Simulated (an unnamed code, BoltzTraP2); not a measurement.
# Carriers in TlNO2, part 2 of 4

Wanted: the gap, valleys, effective masses and constant-relaxation-time transport of TlNO2.

unnamed code; DFT PBEsol, scalar-relativistic, plane waves, PAW.

So far, gap on the ground-state mesh (eV): step 2 (a first look on a coarse mesh) 1.71; step 3 (relaxing cell and atoms, k-mesh 6×6×4) 1.11.

## 4. Relaxing the structure

Band edges move by tens of meV for each per cent of volume, so cell and ions are relaxed before anything is read from the bands.

The input, input.yaml:

```yaml
crystal:
  lattice:
    - [3.4846396413, 0.0274440084, -0.0678084903]
    - [0.1885541919, 4.4370593422, 0.0386095351]
    - [0.2749734197, 0.8263267381, 4.4609285754]
  atoms:
    - { symbol: Tl, position: [0.9050728648, 0.9495400306, 0.0434603298] }
    - { symbol: "N", position: [0.5317929806, 0.4355287196, 0.5624263348] }
    - { symbol: O, position: [0.5004088288, 0.4089547338, 0.2943505682] }
    - { symbol: O, position: [0.5627273258, 0.705975516, 0.5997617672] }
kpoints:
  mp_grid: { grid: [8, 6, 6] }
hamiltonian:
  xc: pbesol
scf:
  occupations: { method: gaussian, width: 0.02 }
output:
  forces: true
  stress: true
  eigenvalues: true
relax:
  adjacent_minimum: "off"
  f_tol: 0.005
  max_steps: 80
  cell: { stress_tol: 0.05 }
```

Run with:

```
dft run input.yaml --threads 2 --pin off --max-ram 5120MiB --backend cpu --events-out ev --progress --plain --runs-dir out
```

Numbers of over 12 decimals in the logs are rounded to 6 here.

What it wrote:

```text
[...]
Crystal: 4 atoms, lattice volume = 68.911 Å³
Basis set: ecut = 420 eV, 1359 PW (Γ), exchange–correlation on 48×60×64 points (8 copies of the dense FFT grid, shifted against one another)
Bands: 19, of which v1, the nominal top of the filled ones, is band 15 counted from 1 (14 counted from 0)
Symmetry: 1 space group operations
[...]
k-points: 148 of 288 (time reversal used)
[...]
--- Relaxed structure (24 steps of the walk, 21 accepted, 3 SCFs on fresh bases) ---
[...]
cell:  # Å, volume = 67.8576 Å³
    - [3.425977, 0.00227426, -0.157981]
    - [0.151706, 4.486771, 0.026554]
    - [0.148020, 0.826985, 4.413942]
  atoms:
    - { symbol: Tl, position: [0.913456, 0.945953, 0.051894] }
    - { symbol: N, position: [0.533121, 0.438447, 0.561882] }
    - { symbol: O, position: [0.522980, 0.405728, 0.290465] }
    - { symbol: O, position: [0.530446, 0.709871, 0.595759] }
[key lines of the parts left out:]
SCF converged after 5 iterations
Free energy (F): -12792.513727 eV
Fermi energy:    5.443142 eV
P = ⅓ Tr σ = 0.0093 GPa (0.093 kbar)
```

The job ended after 70 s (2 threads of AMD EPYC 9R45, shared host; peak memory 0.57 GiB; 2.3 min of CPU time).

The steps of the relaxation (22 of 27):

| step | energy less that of the first step (eV) | largest force component (eV/Å) | pressure (GPa) | volume (Å³) |
| --- | --- | --- | --- | --- |
| 1 | 0.0000 | 0.0287 | -0.24 | 68.91 |
| 2 | -0.0032 | 0.0563 | 0.05 | 68.09 |
| 3 | -0.0056 | 0.1933 | 0.12 | 67.28 |
| 5 | -0.0053 | 0.0751 | 0.01 | 67.98 |
| 6 | -0.0056 | 0.0286 | 0.00 | 67.99 |
| 7 | -0.0059 | 0.0082 | 0.02 | 67.98 |
| 8 | -0.0060 | 0.0461 | -0.07 | 67.98 |
| 10 | -0.0057 | 0.0085 | -0.01 | 68.09 |
| 11 | -0.0055 | 0.0181 | -0.04 | 68.16 |
| 12 | -0.0057 | 0.0021 | 0.00 | 68.09 |
| 13* | -0.0037 | 0.0015 | -0.05 | 68.09 |
| 15 | -0.0044 | 0.0284 | -0.04 | 67.96 |
| 16 | -0.0046 | 0.0101 | 0.03 | 67.92 |
| 17 | -0.0046 | 0.0148 | 0.02 | 67.92 |
| 18 | -0.0047 | 0.0074 | 0.02 | 67.89 |
| 20 | -0.0048 | 0.0095 | -0.02 | 67.88 |
| 21 | -0.0048 | 0.0008 | 0.00 | 67.88 |
| 22* | -0.0045 | 0.0010 | 0.00 | 67.88 |
| 23 | -0.0048 | 0.0099 | 0.03 | 67.81 |
| 25 | -0.0046 | 0.0208 | 0.02 | 67.86 |
| 26 | -0.0046 | 0.0039 | 0.01 | 67.86 |
| 27* | -0.0047 | 0.0040 | 0.01 | 67.86 |

Relaxation steps marked * repeat the geometry before them on a plane-wave basis chosen anew for their cell, so energy and pressure can jump there. Other such steps can lie between the rows shown. Relaxation steps 3, 20, 25 were tried and not accepted.

| cell as run | before | after | change |
| --- | --- | --- | --- |
| a (Å) | 3.485 | 3.430 | -1.6 % |
| b (Å) | 4.441 | 4.489 | +1.1 % |
| c (Å) | 4.545 | 4.493 | -1.1 % |
| α (°) | 78.89 | 79.00 | +0.1 % |
| β (°) | 87.55 | 90.70 | +3.6 % |
| γ (°) | 87.13 | 88.04 | +1.1 % |
| volume (Å³/atom) | 17.23 | 16.96 | -1.5 % |

The atoms that moved most (Å, as changes of fractional coordinates times the final cell):

| atom | dx | dy | dz | length |
| --- | --- | --- | --- | --- |
| O4 | -0.111 | 0.014 | -0.012 | 0.112 |
| O3 | 0.076 | -0.018 | -0.021 | 0.081 |
| Tl1 | 0.029 | -0.009 | 0.036 | 0.047 |
| N2 | 0.005 | 0.013 | -0.003 | 0.014 |

The relaxed structure:

```xyz
4
Lattice="3.4260 0.0023 -0.1580 0.1517 4.4868 0.0266 0.1480 0.8270 4.4139" Properties=species:S:1:pos:R:3 pbc="T T T"
Tl    3.2807    4.2893    0.1099
N     1.9761    2.4331    2.4075
O     1.8963    2.0618    1.2102
O     2.0132    3.6789    2.5647
```

This step gave:

```
free energy                         : -12792.5137 eV
pressure                            : 0.009274 GPa
energy per atom                     : -3198.1284 eV
volume per atom                     : 16.96 Å³
gap on the ground-state mesh        : 1.000 eV
direct gap on the ground-state mesh : 1.831 eV
```

The relaxation ends with a largest force component of 0.0040 eV/Å and a pressure of 0.01 GPa.

## 5. Tighter thresholds

The runs that follow take small differences, which need a base closer to rest than an ordinary relaxation gives.

The input, input.yaml:

```yaml
crystal:
  lattice:
    - [3.4259772225, 0.0022742578, -0.1579812432]
    - [0.1517056224, 4.4867706946, 0.0265541554]
    - [0.1480198703, 0.8269846048, 4.4139423851]
  atoms:
    - { symbol: Tl, position: [0.9134556712, 0.9459525569, 0.0518935744] }
    - { symbol: "N", position: [0.533120906, 0.4384470525, 0.5618820575] }
    - { symbol: O, position: [0.5229796468, 0.4057284555, 0.2904645384] }
    - { symbol: O, position: [0.530445776, 0.7098709351, 0.5957588298] }
kpoints:
  mp_grid: { grid: [8, 6, 6] }
hamiltonian:
  xc: pbesol
scf:
  occupations: { method: fixed }
output:
  forces: true
  stress: true
  eigenvalues: true
relax:
  adjacent_minimum: "off"
  f_tol: 0.001
  max_steps: 60
  cell: { stress_tol: 0.01 }
```

What it wrote:

```text
[...]
Crystal: 4 atoms, lattice volume = 67.858 Å³
Basis set: ecut = 420 eV, 1337 PW (Γ), exchange–correlation on 48×64×64 points (8 copies of the dense FFT grid, shifted against one another)
Bands: 19, of which v1, the nominal top of the filled ones, is band 15 counted from 1 (14 counted from 0)
Symmetry: 1 space group operations
[...]
k-points: 148 of 288 (time reversal used)
[...]
cell:  # Å, volume = 67.9105 Å³
    - [3.425661, -0.00798111, -0.174739]
    - [0.138154, 4.490399, 0.027109]
    - [0.123962, 0.828562, 4.414431]
  atoms:
    - { symbol: Tl, position: [0.912586, 0.946328, 0.053131] }
    - { symbol: N, position: [0.533609, 0.438468, 0.561623] }
    - { symbol: O, position: [0.526234, 0.405349, 0.290216] }
    - { symbol: O, position: [0.527572, 0.709854, 0.595029] }
[key lines of the parts left out:]
SCF converged after 7 iterations
Free energy (F): -12792.513753 eV
Fermi energy:    4.935403 eV
P = ⅓ Tr σ = 0.0007 GPa (0.007 kbar)
```

The job ended after 60 s (2 threads; peak memory 0.58 GiB; 2 min of CPU time).

Relaxation path (22 of 23):

| step | energy less that of the first step (eV) | largest force component (eV/Å) | pressure (GPa) | volume (Å³) |
| --- | --- | --- | --- | --- |
| 1 | 0.0000 | 0.0039 | 0.01 | 67.86 |
| 2 | -0.0001 | 0.0055 | 0.00 | 67.85 |
| 3 | -0.0001 | 0.0170 | 0.01 | 67.85 |
| 4 | -0.0001 | 0.0020 | 0.00 | 67.85 |
| 5 | 0.0000 | 0.0026 | -0.01 | 67.89 |
| 6 | -0.0001 | 0.0127 | 0.02 | 67.87 |
| 7 | -0.0001 | 0.0034 | 0.01 | 67.87 |
| 8 | -0.0001 | 0.0015 | 0.00 | 67.88 |
| 9 | -0.0001 | 0.0009 | 0.00 | 67.88 |
| 10* | 0.0000 | 0.0012 | 0.00 | 67.88 |
| 11 | 0.0001 | 0.0203 | 0.02 | 67.81 |
| 13 | 0.0001 | 0.0038 | 0.00 | 67.88 |
| 14 | 0.0002 | 0.0037 | -0.01 | 67.90 |
| 15 | 0.0001 | 0.0043 | 0.00 | 67.88 |
| 16 | 0.0001 | 0.0013 | 0.00 | 67.88 |
| 17 | 0.0001 | 0.0003 | 0.00 | 67.89 |
| 18* | -0.0001 | 0.0004 | 0.00 | 67.89 |
| 19 | 0.0000 | 0.0023 | 0.00 | 67.91 |
| 20 | 0.0001 | 0.0047 | 0.00 | 67.92 |
| 21 | 0.0001 | 0.0016 | 0.00 | 67.91 |
| 22 | 0.0001 | 0.0006 | 0.00 | 67.91 |
| 23* | 0.0000 | 0.0007 | 0.00 | 67.91 |

Relaxation steps marked * repeat the geometry before them on a plane-wave basis chosen anew for their cell, so energy and pressure can jump there. Other such steps can lie between the rows shown. Relaxation steps 3, 11, 20 were tried and not accepted.

| cell as run | before | after | change |
| --- | --- | --- | --- |
| a (Å) | 3.430 | 3.430 | +0.0 % |
| b (Å) | 4.489 | 4.493 | +0.1 % |
| c (Å) | 4.493 | 4.493 | +0.0 % |
| α (°) | 79.00 | 78.98 | -0.0 % |
| β (°) | 90.70 | 91.31 | +0.7 % |
| γ (°) | 88.04 | 88.39 | +0.4 % |
| volume (Å³/atom) | 16.96 | 16.98 | +0.1 % |

The atoms that moved most (Å, as changes of fractional coordinates times the final cell):

| atom | dx | dy | dz | length |
| --- | --- | --- | --- | --- |
| O3 | 0.011 | -0.002 | -0.002 | 0.011 |
| O4 | -0.010 | -0.001 | -0.003 | 0.010 |
| Tl1 | -0.003 | 0.003 | 0.006 | 0.007 |

Final coordinates:

```xyz
4
Lattice="3.4257 -0.0080 -0.1747 0.1382 4.4904 0.0271 0.1240 0.8286 4.4144" Properties=species:S:1:pos:R:3 pbc="T T T"
Tl    3.2635    4.2861    0.1007
N     1.9582    2.4300    2.3979
O     1.8947    2.0564    1.2002
O     1.9791    3.6763    2.5538
```

This step gave:

| Property | Result |
| --- | --- |
| free energy | -12792.5138 eV |
| pressure | 7.19e-4 GPa |
| volume per atom | 16.98 Å³ |
| gap on the ground-state mesh | 1.001 eV |
| direct gap on the ground-state mesh | 1.830 eV |

The cell grew by 0.1 % in volume. From the first step to the last the energy fell by 0.000 eV, across changes of basis, and the largest move was 0.011 Å (O3).

## 6. Band mesh and path

Transport needs the bands over the whole zone. They are solved at fixed density on 10×8×8 points, with empty bands.

The input, input.yaml:

```yaml
crystal:
  lattice:
    - [3.4256613677, -0.0079811074, -0.1747392178]
    - [0.138154157, 4.4903985032, 0.0271087882]
    - [0.1239616515, 0.828562391, 4.4144310182]
  atoms:
    - { symbol: Tl, position: [0.9125863801, 0.9463284073, 0.0531305454] }
    - { symbol: "N", position: [0.5336092233, 0.4384675745, 0.5616232614] }
    - { symbol: O, position: [0.5262344409, 0.4053490446, 0.2902161528] }
    - { symbol: O, position: [0.5275719557, 0.7098539735, 0.5950290404] }
kpoints:
  mp_grid: { grid: [8, 6, 6] }
  band_path:
    path:
      - [[0.0, 0.0, 0.0], [0.5, 0.0, 0.0]]
      - [[0.0, 0.0, 0.5], [0.0, 0.0, 0.0], [0.0, -0.5, 0.0]]
      - [[-0.5, -0.5, -0.5], [0.0, 0.0, 0.0], [0.0, -0.5, -0.5]]
      - [[-0.5, -0.5, 0.0], [0.0, 0.0, 0.0], [0.5, 0.0, -0.5]]
    npoints: 8
hamiltonian:
  xc: pbesol
scf:
  occupations: { method: gaussian, width: 0.01 }
  n_extra_bands: 10
output:
  eigenvalues: true
  boltztrap: { nscf_kmesh: [10, 8, 8] }
checkpoint:
  read: start.run
  write: ck
  compress: false
  write_wavefunctions: false
  write_every: 100000
```

What it wrote:

```text
Warning: checkpoint.read: basis.xc_grid differs: saved 2, current 1 (points along each axis for each point of the dense box; where the key is left out runs that use forces, runs that use the stress, dielectric runs by a finite field, finite-displacement phonons, runs of phonons.displacement_patterns under a GGA or a meta-GGA, phonons by method: dfpt, dielectric runs by the response, runs on support functions, runs on [...]
[...]
Crystal: 4 atoms, lattice volume = 67.911 Å³
Basis set: ecut = 420 eV, 1343 PW (Γ)
Bands: 25, of which v1, the nominal top of the filled ones, is band 15 counted from 1 (14 counted from 0)
Symmetry: 1 space group operations
[...]
k-points: 148 of 288 (time reversal used)
[...]
SCF iter   1: F=—  HF=-12792.513824 eV  |F-HF|=—  |Δ(HF+E_count)|=         —  Δρ=2.19e-6  dr2=2.13e-9  ethr=1.17e-7  ⟨swp⟩=3.1  Hψ=28334  notcnv=0
eigensolver tolerance schedule: the retry pair's looser diagonalisation over-reported the residual by 16517.88 of it (diagonalisation noise at 1.67 of the residual, at the tolerance the schedule requests for it); recorded, not acted on — ethr = c·dr2/N_el stays at c = 1.0e-1
[...]
SCF iter   2: F=-12792.513824 eV  HF=-12792.513824 eV  |F-HF|=2.56e-9  |Δ(HF+E_count)|=   2.04e-8  Δρ=1.27e-6  dr2=5.87e-10  ethr=7.10e-12  ⟨swp⟩=4.9  Hψ=12224  notcnv=0
SCF 1 converged in 2 iterations: F = -12792.513824 eV  dr2 = 5.87e-10
[...]
NSCF: frozen V_eff on 60 k-points
[...]
SCF converged after 2 iterations
Free energy (F): -12792.513824 eV
[...]
Internal energy: -12792.513824 eV  (E = F + TS)
E sigma→0 (E₀):  -12792.513824 eV
Fermi energy:    5.435748 eV
[...]
--- Band table (eV; the first three rows and the last of 148) ---
  k-point 0: bands = [... 11 lower, 0.2249, 2.4079, 2.4777, 4.7228, 7.4022, 9.7153, 10.8520, 12.2211, ... 6 higher]
  k-point 1: bands = [... 11 lower, 0.2071, 2.4190, 2.7211, 4.4332, 7.3968, 9.4577, 10.5042, 12.7031, ... 6 higher]
  k-point 2: bands = [... 11 lower, 0.2956, 2.3851, 3.2263, 3.8604, 7.3838, 8.6756, 10.5339, 13.0144, ... 6 higher]
  k-point 147: bands = [... 11 lower, 1.3160, 1.8851, 3.2509, 3.6433, 5.9361, 7.8612, 9.9282, 10.5874, ... 6 higher]
```

Wall time 7.1 s (2 threads); peak memory 0.57 GiB.

This step gave:

| Quantity | Value |
| --- | --- |
| energy per atom | -3198.1285 eV |

The electronic bands at the labelled points (eV, zero at the Fermi level of the run; v1 is the highest filled band, c1 the lowest empty one):

| point | v4 | v3 | v2 | v1 | c1 | c2 | c3 | c4 |
| --- | --- | --- | --- | --- | --- | --- | --- | --- |
| Γ | -5.21 | -3.03 | -2.96 | -0.71 | 1.97 | 4.28 | 5.42 | 6.79 |
| halfway | -4.53 | -3.31 | -2.74 | -0.88 | 1.61 | 4.36 | 4.91 | 5.66 |
| X | -3.58 | -3.36 | -2.53 | -1.52 | 1.45 | 1.89 | 5.46 | 5.91 |
| jump to Y | -5.03 | -3.07 | -2.07 | -1.76 | 1.94 | 2.85 | 5.15 | 7.62 |
| halfway | -5.21 | -3.03 | -2.46 | -1.29 | 1.96 | 3.64 | 5.05 | 7.49 |
| Γ | -5.21 | -3.03 | -2.96 | -0.71 | 1.97 | 4.28 | 5.42 | 6.79 |
| halfway | -5.21 | -3.03 | -2.46 | -1.29 | 1.96 | 3.63 | 5.05 | 7.49 |
| Z | -5.04 | -3.07 | -2.07 | -1.75 | 1.94 | 2.85 | 5.15 | 7.62 |
| jump to R2 | -4.12 | -3.55 | -2.19 | -1.79 | 0.50 | 2.42 | 4.49 | 5.15 |
| halfway | -5.21 | -3.35 | -1.98 | -0.77 | 1.25 | 3.88 | 4.49 | 4.88 |
| Γ | -5.21 | -3.03 | -2.96 | -0.71 | 1.97 | 4.28 | 5.42 | 6.79 |
| halfway | -5.81 | -3.07 | -2.00 | -0.60 | 1.94 | 3.26 | 3.87 | 7.76 |
| T2 | -5.35 | -3.14 | -2.38 | -0.50 | 1.92 | 2.84 | 3.34 | 7.11 |
| jump to U2 | -4.50 | -3.01 | -2.30 | -1.33 | 1.36 | 2.03 | 4.12 | 5.83 |
| halfway | -4.73 | -3.28 | -2.36 | -1.19 | 1.58 | 4.08 | 4.57 | 5.46 |
| Γ | -5.21 | -3.03 | -2.96 | -0.71 | 1.97 | 4.28 | 5.42 | 6.79 |
| halfway | -4.73 | -3.28 | -2.36 | -1.19 | 1.59 | 4.07 | 4.57 | 5.45 |
| V2 | -4.51 | -3.01 | -2.29 | -1.33 | 1.36 | 2.03 | 4.12 | 5.83 |

The electronic bands as a text plot (rows in eV, shown from -5.8 to 4.9 only; labels by their first letter):

```
    4.7 | ++                     ++++   +         ++        +
    4.2 |+  +        +++     +++  ++++++++     ++++++++++++++++++
    3.8 |          ++   ++      ++       +++
    3.3 |    +    +                       + +++  +           +
    2.9 |        +        +++ ++           ++++ +             +
    2.4 |     +              +                 +               +
    2.0 |++    ++++++++++++++      ++++++++++++      ++++++     +
    1.5 |  ++++++                 +            ++++++      ++++++
    1.1 |                       ++
    0.7 |                    +++
    0.2 |
   -0.2 |
   -0.7 |****        ***        ***************      ******
   -1.1 |    **    **   **    **               ******      ******
   -1.6 |      ****       ****
   -2.0 |        *        *********      ****  ***           ***
   -2.5 |    **** ***   **         **   *    **   ***      **   *
   -2.9 |****    ************      *********** *     ******    **
   -3.4 |  ******               ***           * *****      ****
   -3.8 |     *              ***
   -4.3 |    *               *
   -4.7 |  **                 ***              ******      ******
   -5.1 |**      ************    *   ***      *      ******
   -5.6 |                         ***   ******
         Γ     X|Y    Γ    Z|R        Γ      T|U       Γ        V
```

On this path the gap is indirect, 1.00 eV, with the valence top between Γ and T2 and the conduction bottom at R2. The least direct gap is 1.83 eV.

## 7. Effective masses

The curvature is taken from levels at small steps around each extremum, in 13 directions and at two step lengths.

input.yaml, the sections that differ from step 6:

```yaml
kpoints:
  mp_grid: { grid: [8, 6, 6] }
output:
  eigenvalues: true
  eigenstates:
    kpoints:
      - [-0.5, -0.5, -0.5]
      - [-0.495638312, -0.499824097, -0.499842167]
      - [-0.500010162, -0.494282647, -0.498945042]
      - [-0.500222485, -0.499965484, -0.494379372]
      - [-0.496923007, -0.495832839, -0.499142427]
      - [-0.496908636, -0.503918397, -0.500634364]
      - [-0.497073142, -0.499851211, -0.495914011]
      - [-0.496758501, -0.499900024, -0.50386278]
      [... 98 more points cut here ...]
# crystal, hamiltonian, scf, checkpoint: as in step 6
```

What it wrote:

```text
[...]
Crystal: 4 atoms, lattice volume = 67.911 Å³
Basis set: ecut = 420 eV, 1343 PW (Γ)
Bands: 25, of which v1, the nominal top of the filled ones, is band 15 counted from 1 (14 counted from 0)
Symmetry: 1 space group operations
[...]
k-points: 148 of 288 (time reversal used)
[...]
SCF iter   2: F=-12792.513824 eV  HF=-12792.513824 eV  |F-HF|=2.56e-9  |Δ(HF+E_count)|=   2.04e-8  Δρ=1.27e-6  dr2=5.87e-10  ethr=7.10e-12  ⟨swp⟩=4.9  Hψ=12224  notcnv=0
SCF 1 converged in 2 iterations: F = -12792.513824 eV  dr2 = 5.87e-10
[...]
SCF converged after 2 iterations
Free energy (F): -12792.513824 eV
[...]
Internal energy: -12792.513824 eV  (E = F + TS)
E sigma→0 (E₀):  -12792.513824 eV
Fermi energy:    5.435748 eV
[...]
--- Band table (eV; the first three rows and the last of 148) ---
  k-point 0: bands = [... 11 lower, 0.2249, 2.4079, 2.4777, 4.7228, 7.4022, 9.7153, 10.8520, 12.2211, ... 6 higher]
  k-point 1: bands = [... 11 lower, 0.2071, 2.4190, 2.7211, 4.4332, 7.3968, 9.4577, 10.5042, 12.7031, ... 6 higher]
  k-point 2: bands = [... 11 lower, 0.2956, 2.3851, 3.2263, 3.8604, 7.3838, 8.6756, 10.5339, 13.0144, ... 6 higher]
  k-point 147: bands = [... 11 lower, 1.3160, 1.8851, 3.2509, 3.6433, 5.9361, 7.8612, 9.9282, 10.5874, ... 6 higher]
```

It took 3.8 s on 2 threads; peak memory 0.56 GiB; 7.4 s of CPU time.

This step gave:

| Property | Result |
| --- | --- |
| gap | 1.001 eV |
| least direct gap at the extrema | 2.293 eV |

Principal masses from central differences at 0.008 and 0.03 1/Å; none where several bands meet, where no mass tensor could be fitted or where the gap at the point is too small for a parabola. Band extrema:

| band | point | k1 | k2 | k3 | valleys in the zone | degeneracy | E - E_VBM (eV) | direct gap there (eV) | m1 (m_e) | m2 (m_e) | m3 (m_e) | DOS mass of one valley (m_e) | conductivity mass (m_e) | non-parabolicity (1/eV) |
| --- | --- | --- | --- | --- | --- | --- | --- | --- | --- | --- | --- | --- | --- | --- |
| conduction | R_2 | -0.5 | -0.5 | -0.5 | 1 | 1 | 1.001 | 2.293 | 0.417 | 1.19 | 5.11 | 1.37 | 0.875 | - |
| valence | T_2 | 0 | -0.5 | -0.5 | 1 | 1 | 0 | 2.416 | - | - | - | - | - | - |

Cartesian directions of the cell. Directional masses, by row:

| band | point | branch from the edge | offset from the edge (eV) | m along 100 (m_e) | m along 010 (m_e) | m along 001 (m_e) | m along 110 (m_e) | m along 101 (m_e) | m along 011 (m_e) | m along 111 (m_e) |
| --- | --- | --- | --- | --- | --- | --- | --- | --- | --- | --- |
| conduction | R_2 | 1 | 0 | 1.2 | 0.908 | 0.672 | 1.04 | 0.899 | 4.75 | 2.59 |
| valence | T_2 | 1 | 0 | 5.5 | 0.839 | 0.547 | 1.66 | 0.977 | - | 15.4 |

The band alignment (eV, zero at the valence-band maximum):

|  | energy (eV) |
| --- | --- |
| conduction R_2 | 1.00 |
| valence T_2 | 0.00 |

The refined gap is 1.001 eV, within a few meV of the value on the ground-state mesh. Spin–orbit coupling is left out, and with these heavy atoms it can move the edges and change the masses.

(Continued in part 3 of 4.)

[Launcher and loader lines and one remark on files are left out of these logs.]

[Logs are printed without paths, hosts, clocks, repeated set-up lines and the standing remarks that a program may print on its own settings, such as how far it seeks lower states.]

[Hosts, paths, dates, database ids (printed as entryN), source tags and the programs' standing remarks are cut or masked in the printed files.]
